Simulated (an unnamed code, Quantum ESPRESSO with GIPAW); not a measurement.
# 13C and 35Cl NMR of CClF3, calculated

What would the 13C NMR spectrum of CClF3 look like, and which site gives which line?

Calculated with Quantum ESPRESSO with GIPAW 8.0dev (patched build); DFT, PBEsol, plane-wave PAW (pslibrary 1.0.0 recipes), scalar-relativistic, GIPAW; a patched development version of the program.

## Step 1: The structure

It takes space group Cmc2_1 (No. 36, orthorhombic). The conventional cell has a = 7.172 Å, b = 9.553 Å, c = 4.679 Å, α = 90.00°, β = 90.00°, γ = 90.00°. Cl has 1 C at 1.76 Å nearest. F has 1 C at 1.34 Å nearest. Nearest to F lie 1 C at 1.34 Å. C has 3 F at 1.34 Å and 1 Cl at 1.76 Å nearest. Farther neighbours and most contacts between anions are not listed.

The cell is a computed entry of the Materials Project; it need not be the form that is stable at ambient conditions.

This structure had its atoms relaxed beforehand (DFT, PBEsol, plane-wave PAW (pslibrary 1.0.0 recipes), Quantum ESPRESSO with GIPAW), starting from the database entry, since shieldings follow bond lengths closely.

## Step 2: The SCF step

First the ground state. The response equations take the occupied wavefunctions as exact, so conv_thr is set much tighter than for an energy. No empty states are asked for: the response is solved without them. The mesh has a spacing of 0.45 Å⁻¹ at most. The PAW files were made with ld1.x from the pslibrary 1.0.0 recipes, with GIPAW reconstruction switched on (the recipe of F slightly mended, as the packaged one fails to give a sound file).

Contents of scf.in:

```
&control
  calculation = 'scf'
  prefix = 'x'
  outdir = './tmp/'
  pseudo_dir = './'
/
&system
  ibrav = 0
  nat = 10
  ntyp = 3
  ecutwfc = 55
  ecutrho = 330
  nbnd = 32
/
&electrons
  conv_thr = 1.0d-10
  mixing_beta = 0.7
  electron_maxstep = 100
/
ATOMIC_SPECIES
  Cl 35.450 Cl.pbesol-n-kjpaw_psl.1.0.0-gipaw.UPF
  F 18.998 F.pbesol-n-kjpaw_psl.1.0.0-gipaw.UPF
  C 12.011 C.pbesol-n-kjpaw_psl.1.0.0-gipaw.UPF
CELL_PARAMETERS angstrom
  3.58600805 -4.77626321 0.00000000
  3.58600805 4.77626321 0.00000000
  0.00000000 0.00000000 4.67918979
ATOMIC_POSITIONS crystal
  Cl 0.13330393 0.86669607 0.59643262
  Cl 0.86669607 0.13330393 0.09643262
  F 0.52649307 0.77648351 0.60581773
  F 0.47350693 0.22351649 0.10581773
  F 0.22351649 0.47350693 0.60581773
  F 0.77648351 0.52649307 0.10581773
  F 0.32526785 0.67473215 0.21643207
  F 0.67473215 0.32526785 0.71643207
  C 0.31110183 0.68889817 0.50099984
  C 0.68889817 0.31110183 0.00099984
K_POINTS automatic
  3 3 3 0 0 0
```

Launch:

```bash
> mpirun -np 4 pw.x -nk 4 -in scf.in > scf.out
```

What it wrote:

```text
using ibrav=0 with symmetry is DISCOURAGED, use correct ibrav instead

     bravais-lattice index     =            0
     lattice parameter (alat)  =      11.2866  a.u.
     unit-cell volume          =    1081.6749 (a.u.)^3
     number of atoms/cell      =           10
     number of atomic types    =            3
     number of electrons       =        64.00
     number of Kohn-Sham states=           32
     kinetic-energy cutoff     =      55.0000  Ry
     charge density cutoff     =     330.0000  Ry
     scf convergence threshold =      1.0E-10
     mixing beta               =       0.7000
     number of iterations used =            8  plain     mixing
     Exchange-correlation= SLA-PW-PSX-PSC
                           (   1   4  10   8   0   0   0)
[...]
Cl                7.00    35.45000     Cl( 1.00)
     F                 7.00    18.99800     F ( 1.00)
     C                 4.00    12.01100     C ( 1.00)

      4 Sym. Ops. (no inversion) found ( 2 have fractional translation)
[...]
number of k points=     8
[...]
Dense  grid:   109585 G-vectors     FFT dimensions: (  72,  72,  54)

     Smooth grid:    59637 G-vectors     FFT dimensions: (  54,  54,  48)

     Check: negative core charge=   -0.000005

     Initial potential from superposition of free atoms

     starting charge      63.9999, renormalised to      64.0000
     Starting wfcs are   40 randomized atomic wfcs

     Self-consistent Calculation

     iteration #  1     ecut=    55.00 Ry     beta= 0.70
     Davidson diagonalization with overlap
     ethr =  1.00E-02,  avg # of iterations =  2.0

     total energy              =    -544.42589354 Ry
     estimated scf accuracy    <       0.70930967 Ry

     iteration #  2     ecut=    55.00 Ry     beta= 0.70
     Davidson diagonalization with overlap
     ethr =  1.11E-03,  avg # of iterations =  5.0

     total energy              =    -544.62970801 Ry
     estimated scf accuracy    <       0.90409525 Ry

     iteration #  3     ecut=    55.00 Ry     beta= 0.70
     Davidson diagonalization with overlap
     ethr =  1.11E-03,  avg # of iterations =  3.0

     total energy              =    -544.77949069 Ry
     estimated scf accuracy    <       0.01200894 Ry

[...]
total energy              =    -544.78919289 Ry
[...]
iteration # 13     ecut=    55.00 Ry     beta= 0.70
     Davidson diagonalization with overlap
     ethr =  1.18E-12,  avg # of iterations =  5.0

     total energy              =    -544.78919289 Ry
     estimated scf accuracy    <          1.2E-09 Ry

     iteration # 14     ecut=    55.00 Ry     beta= 0.70
     Davidson diagonalization with overlap
     ethr =  1.18E-12,  avg # of iterations =  3.0

     End of self-consistent calculation
     [one-electron energies left out]

!    total energy              =    -544.78919289 Ry
     total all-electron energy =     -3190.328104 Ry
     estimated scf accuracy    <          3.7E-11 Ry

     The total energy is the sum of the following terms:
     one-electron contribution =    -263.12105865 Ry
     hartree contribution      =     161.12171844 Ry
     xc contribution           =     -86.77965633 Ry
     ewald contribution        =    -191.61167005 Ry
     one-center paw contrib.   =    -164.39852630 Ry

     convergence has been achieved in  14 iterations
[...]
JOB DONE.
```

Wall time 25 s (4 MPI ranks of Arm Neoverse V2, shared host); peak memory 0.91 GiB.

It converged in 14 cycles to an estimated accuracy of 4e-11 Ry, on 8 irreducible k-points.

## Step 3: Magnetic response

The job finds the current that a weak uniform field induces (applied as a long wave, q_gipaw) and the field that this current makes at each nucleus. On atoms with p or d valence electrons much of the paramagnetic part arises close to the nucleus, where the PAW partial waves rebuild the true states. pawproj makes the reconstruction use the PAW data sets' own projectors.

Contents of nmr.in:

```
&inputgipaw
  job = 'nmr'
  prefix = 'x'
  tmp_dir = './tmp/'
  restart_mode = 'from_scratch'
  verbosity = 'low'
  q_gipaw = 0.01
  spline_ps = .true.
  conv_threshold = 1.0d-11
  use_nmr_macroscopic_shape = .false.
  pawproj(1) = .true.
  pawproj(2) = .true.
  pawproj(3) = .true.
/
```

Launch:

```bash
> mpirun -np 4 gipaw.x -in nmr.in > nmr.out
```

What it wrote:

```text
[banner, memory and clock lines left out]
[a note of our patched build left out]

     Parallelizing q-star over 1 images

     IMPORTANT: XC functional enforced from input :
     Exchange-correlation= PBESOL
                           (   1   4  10   8   0   0   0)
     Any further DFT definition will be discarded
     Please, verify this is what you really want

     Check: negative core charge=   -0.000005
[...]
alpha_pv=     51.5055 eV

     spline_ps is .false., expect some extrapolation errors

     q-space interpolation up to    66.00 Rydberg

     GIPAW job: nmr
     NMR macroscopic correction: no
[...]
Computing the magnetic susceptibility     isolve=0    ethr=  0.1000E-10
     Starting from scratch
     k-point #    1 of     8      pool #  1    cpu time:       1.0
[...]
End of magnetic susceptibility calculation

     f-sum rule (1st term):
           -57.1963         -0.0000          0.0000
             0.0000        -57.1668          0.0000
             0.0000          0.0000        -57.1988

     f-sum rule (2nd term):
            -2.5364          0.0000          0.0000
             0.0000         -2.5670          0.0000
             0.0000          0.0000         -2.5368

     f-sum rule (should be   -59.7171):
           -59.7327         -0.0000          0.0000
             0.0000        -59.7338          0.0000
             0.0000          0.0000        -59.7357

[... susceptibilities left out ...]
     Contributions to the NMR chemical shifts: -------------------------------

     Macroscopic shape contribution in ppm:                    0.00
             0.0000          0.0000          0.0000
             0.0000          0.0000          0.0000
             0.0000          0.0000          0.0000

     Core contribution in ppm:

     Atom  1  Cl  pos: (  0.600408  0.586489  0.467270)  core sigma:        1049.87
     Atom  2  Cl  pos: (  0.600408 -0.586489  0.075549)  core sigma:        1049.87
     Atom  3  F   pos: (  0.782318  0.199916  0.474622)  core sigma:         305.83
     Atom  4  F   pos: (  0.418499 -0.199916  0.082902)  core sigma:         305.83
     Atom  5  F   pos: (  0.418499  0.199916  0.474622)  core sigma:         305.83
     Atom  6  F   pos: (  0.782318 -0.199916  0.082902)  core sigma:         305.83
     Atom  7  F   pos: (  0.600408  0.279464  0.169562)  core sigma:         305.83
     Atom  8  F   pos: (  0.600408 -0.279464  0.561282)  core sigma:         305.83
     Atom  9  C   pos: (  0.600408  0.302121  0.392504)  core sigma:         199.99
     Atom 10  C   pos: (  0.600408 -0.302121  0.000783)  core sigma:         199.99

     Bare contribution in ppm:

     Atom  1  Cl  pos: (  0.600408  0.586489  0.467270)  bare sigma:          39.05
[...]
Atom  2  Cl  pos: (  0.600408 -0.586489  0.075549)  bare sigma:          39.05
[...]
Atom  3  F   pos: (  0.782318  0.199916  0.474622)  bare sigma:          66.21
[...]
Atom  4  F   pos: (  0.418499 -0.199916  0.082902)  bare sigma:          66.21
[...]
Atom  5  F   pos: (  0.418499  0.199916  0.474622)  bare sigma:          66.21
[...]
Atom  6  F   pos: (  0.782318 -0.199916  0.082902)  bare sigma:          66.21
[...]
Atom  7  F   pos: (  0.600408  0.279464  0.169562)  bare sigma:          66.59
[...]
Atom  8  F   pos: (  0.600408 -0.279464  0.561282)  bare sigma:          66.59
[...]
Atom  9  C   pos: (  0.600408  0.302121  0.392504)  bare sigma:         -70.11
[...]
Atom 10  C   pos: (  0.600408 -0.302121  0.000783)  bare sigma:         -70.11
[...]
Diamagnetic contribution in ppm:

     Atom  1  Cl  pos: (  0.600408  0.586489  0.467270)  dia sigma:          -8.16
[...]
Atom  2  Cl  pos: (  0.600408 -0.586489  0.075549)  dia sigma:          -8.16
[...]
Atom  3  F   pos: (  0.782318  0.199916  0.474622)  dia sigma:          42.73
[...]
Atom  4  F   pos: (  0.418499 -0.199916  0.082902)  dia sigma:          42.73
[...]
Atom  5  F   pos: (  0.418499  0.199916  0.474622)  dia sigma:          42.73
[...]
Atom  6  F   pos: (  0.782318 -0.199916  0.082902)  dia sigma:          42.73
[...]
Atom  7  F   pos: (  0.600408  0.279464  0.169562)  dia sigma:          42.75
[...]
Atom  8  F   pos: (  0.600408 -0.279464  0.561282)  dia sigma:          42.75
[...]
Atom  9  C   pos: (  0.600408  0.302121  0.392504)  dia sigma:           3.94
[...]
Atom 10  C   pos: (  0.600408 -0.302121  0.000783)  dia sigma:           3.94
[...]
Paramagnetic contribution in ppm:

     Atom  1  Cl  pos: (  0.600408  0.586489  0.467270)  para sigma:        -729.38
[...]
Atom  2  Cl  pos: (  0.600408 -0.586489  0.075549)  para sigma:        -729.38
[...]
Atom  3  F   pos: (  0.782318  0.199916  0.474622)  para sigma:          58.97
[...]
Atom  4  F   pos: (  0.418499 -0.199916  0.082902)  para sigma:          58.97
[...]
Atom  5  F   pos: (  0.418499  0.199916  0.474622)  para sigma:          58.97
[...]
Atom  6  F   pos: (  0.782318 -0.199916  0.082902)  para sigma:          58.97
[...]
Atom  7  F   pos: (  0.600408  0.279464  0.169562)  para sigma:          60.12
[...]
Atom  8  F   pos: (  0.600408 -0.279464  0.561282)  para sigma:          60.12
[...]
Atom  9  C   pos: (  0.600408  0.302121  0.392504)  para sigma:         -85.47
[...]
Atom 10  C   pos: (  0.600408 -0.302121  0.000783)  para sigma:         -85.47
[...]
Paramagnetic US occ-occ contribution in ppm:

     Atom  1  Cl  pos: (  0.600408  0.586489  0.467270)  para_oo sigma:          -2.58
[...]
Atom  2  Cl  pos: (  0.600408 -0.586489  0.075549)  para_oo sigma:          -2.58
[...]
Atom  3  F   pos: (  0.782318  0.199916  0.474622)  para_oo sigma:          -1.63
[...]
Atom  4  F   pos: (  0.418499 -0.199916  0.082902)  para_oo sigma:          -1.63
[...]
Atom  5  F   pos: (  0.418499  0.199916  0.474622)  para_oo sigma:          -1.63
[...]
Atom  6  F   pos: (  0.782318 -0.199916  0.082902)  para_oo sigma:          -1.63
[...]
Atom  7  F   pos: (  0.600408  0.279464  0.169562)  para_oo sigma:          -1.63
[...]
Atom  8  F   pos: (  0.600408 -0.279464  0.561282)  para_oo sigma:          -1.63
[...]
Atom  9  C   pos: (  0.600408  0.302121  0.392504)  para_oo sigma:          -0.40
[...]
Atom 10  C   pos: (  0.600408 -0.302121  0.000783)  para_oo sigma:          -0.40
[...]
Paramagnetic US L_R Q_R contribution in ppm:

     Atom  1  Cl  pos: (  0.600408  0.586489  0.467270)  para_lq sigma:         151.99
[...]
Atom  2  Cl  pos: (  0.600408 -0.586489  0.075549)  para_lq sigma:         151.99
[...]
Atom  3  F   pos: (  0.782318  0.199916  0.474622)  para_lq sigma:        -316.96
[...]
Atom  4  F   pos: (  0.418499 -0.199916  0.082902)  para_lq sigma:        -316.96
[...]
Atom  5  F   pos: (  0.418499  0.199916  0.474622)  para_lq sigma:        -316.96
[...]
Atom  6  F   pos: (  0.782318 -0.199916  0.082902)  para_lq sigma:        -316.96
[...]
Atom  7  F   pos: (  0.600408  0.279464  0.169562)  para_lq sigma:        -316.71
[...]
Atom  8  F   pos: (  0.600408 -0.279464  0.561282)  para_lq sigma:        -316.71
[...]
Atom  9  C   pos: (  0.600408  0.302121  0.392504)  para_lq sigma:         -26.80
[...]
Atom 10  C   pos: (  0.600408 -0.302121  0.000783)  para_lq sigma:         -26.80
[...]
Total NMR chemical shifts in ppm: ---------------------------------------
     (adopting the Simpson convention for anisotropy and asymmetry)-----------

     Atom  1  Cl  pos: (  0.600408  0.586489  0.467270)  Total sigma:         500.78
           268.6318          0.0000         -0.0000
            -0.0000        919.2528        170.0456
            -0.0000        174.0010        314.4684

     Cl      1    anisotropy:    695.96    eta:    0.0007
[...]
Atom  2  Cl  pos: (  0.600408 -0.586489  0.075549)  Total sigma:         500.78
[... its tensor is left out ...]
     Atom  3  F   pos: (  0.782318  0.199916  0.474622)  Total sigma:         155.14
           180.8120        -74.6985         25.2659
           -85.3446        173.1740        -32.7001
            21.9841        -26.7602        111.4391

     F       3    anisotropy:    166.67    eta:    0.1035
[...]
Atom  4  F   pos: (  0.418499 -0.199916  0.082902)  Total sigma:         155.14
[... its tensor is left out ...]
     Atom  5  F   pos: (  0.418499  0.199916  0.474622)  Total sigma:         155.14
[... its tensor is left out ...]
     Atom  6  F   pos: (  0.782318 -0.199916  0.082902)  Total sigma:         155.14
[... its tensor is left out ...]
     Atom  7  F   pos: (  0.600408  0.279464  0.169562)  Total sigma:         156.94
           106.3087          0.0000          0.0000
            -0.0000        120.7766         65.0930
            -0.0000         54.0340        243.7361

     F       7    anisotropy:    166.38    eta:    0.0870
[...]
Atom  8  F   pos: (  0.600408 -0.279464  0.561282)  Total sigma:         156.94
[... its tensor is left out ...]
     Atom  9  C   pos: (  0.600408  0.302121  0.392504)  Total sigma:          21.14
            17.8008          0.0000         -0.0000
             0.0000         27.2248          2.9914
            -0.0000          2.9701         18.4049

     C       9    anisotropy:     10.49    eta:    0.0441
[...]
Atom 10  C   pos: (  0.600408 -0.302121  0.000783)  Total sigma:          21.14
[... its tensor is left out ...]
```

Wall time 3.7 min (4 MPI ranks); peak memory 0.55 GiB.

The f-sum rule is met to 0.019 of 59.7 (0.03 %). Converged shieldings require that this miss be small, but a small miss does not prove them.

From the symmetric part of each tensor, with principal values σ11 ≤ σ22 ≤ σ33: σ_iso is their mean, the span is σ33 − σ11 and the skew 3(σ_iso − σ22)/span. (gipaw.x prints an anisotropy in another convention.)

```
site  atom no.  atoms in cell  σ_iso (ppm)  span (ppm)  skew
  Cl         1              2        500.8       696.1  1.00
F(1)         3              4        155.1       172.4  0.87
F(2)         7              2        156.9       171.2  0.89
   C         9              2         21.1        10.6  0.94
```

The macroscopic shape term is switched off. For a spherical sample the valence susceptibility of this run would add about 7 ppm to every site, a rough estimate, since the susceptibility converges slowly and lacks part of the PAW terms. Differences within the crystal don't depend on it, but shieldings of different compounds can't be compared to better than a few ppm without it.

In this run the largest span is that of Cl (site symmetry m), with principal values 268.6, 269.0 and 964.8 ppm. On Cl the most shielded direction lies along its short bond to C: a field along the bond can't mix the bonding orbital with those across it, so the paramagnetic term is smallest there.

(Continued in part 2 of 2.)

[Banner, clock, file and message-heading lines were taken out of the pw.x and gipaw.x logs.]

[Logs are printed without paths, hosts, clocks, repeated set-up lines and the standing remarks that a program may print on its own settings, such as how far it seeks lower states.]

[Hosts, paths, dates, database ids (printed as entryN), source tags and the programs' standing remarks are cut or masked in the printed files.]

[Where no reference line passes its bar on scatter, no shift is given, so a measured shift of this compound may stand uncompared.]
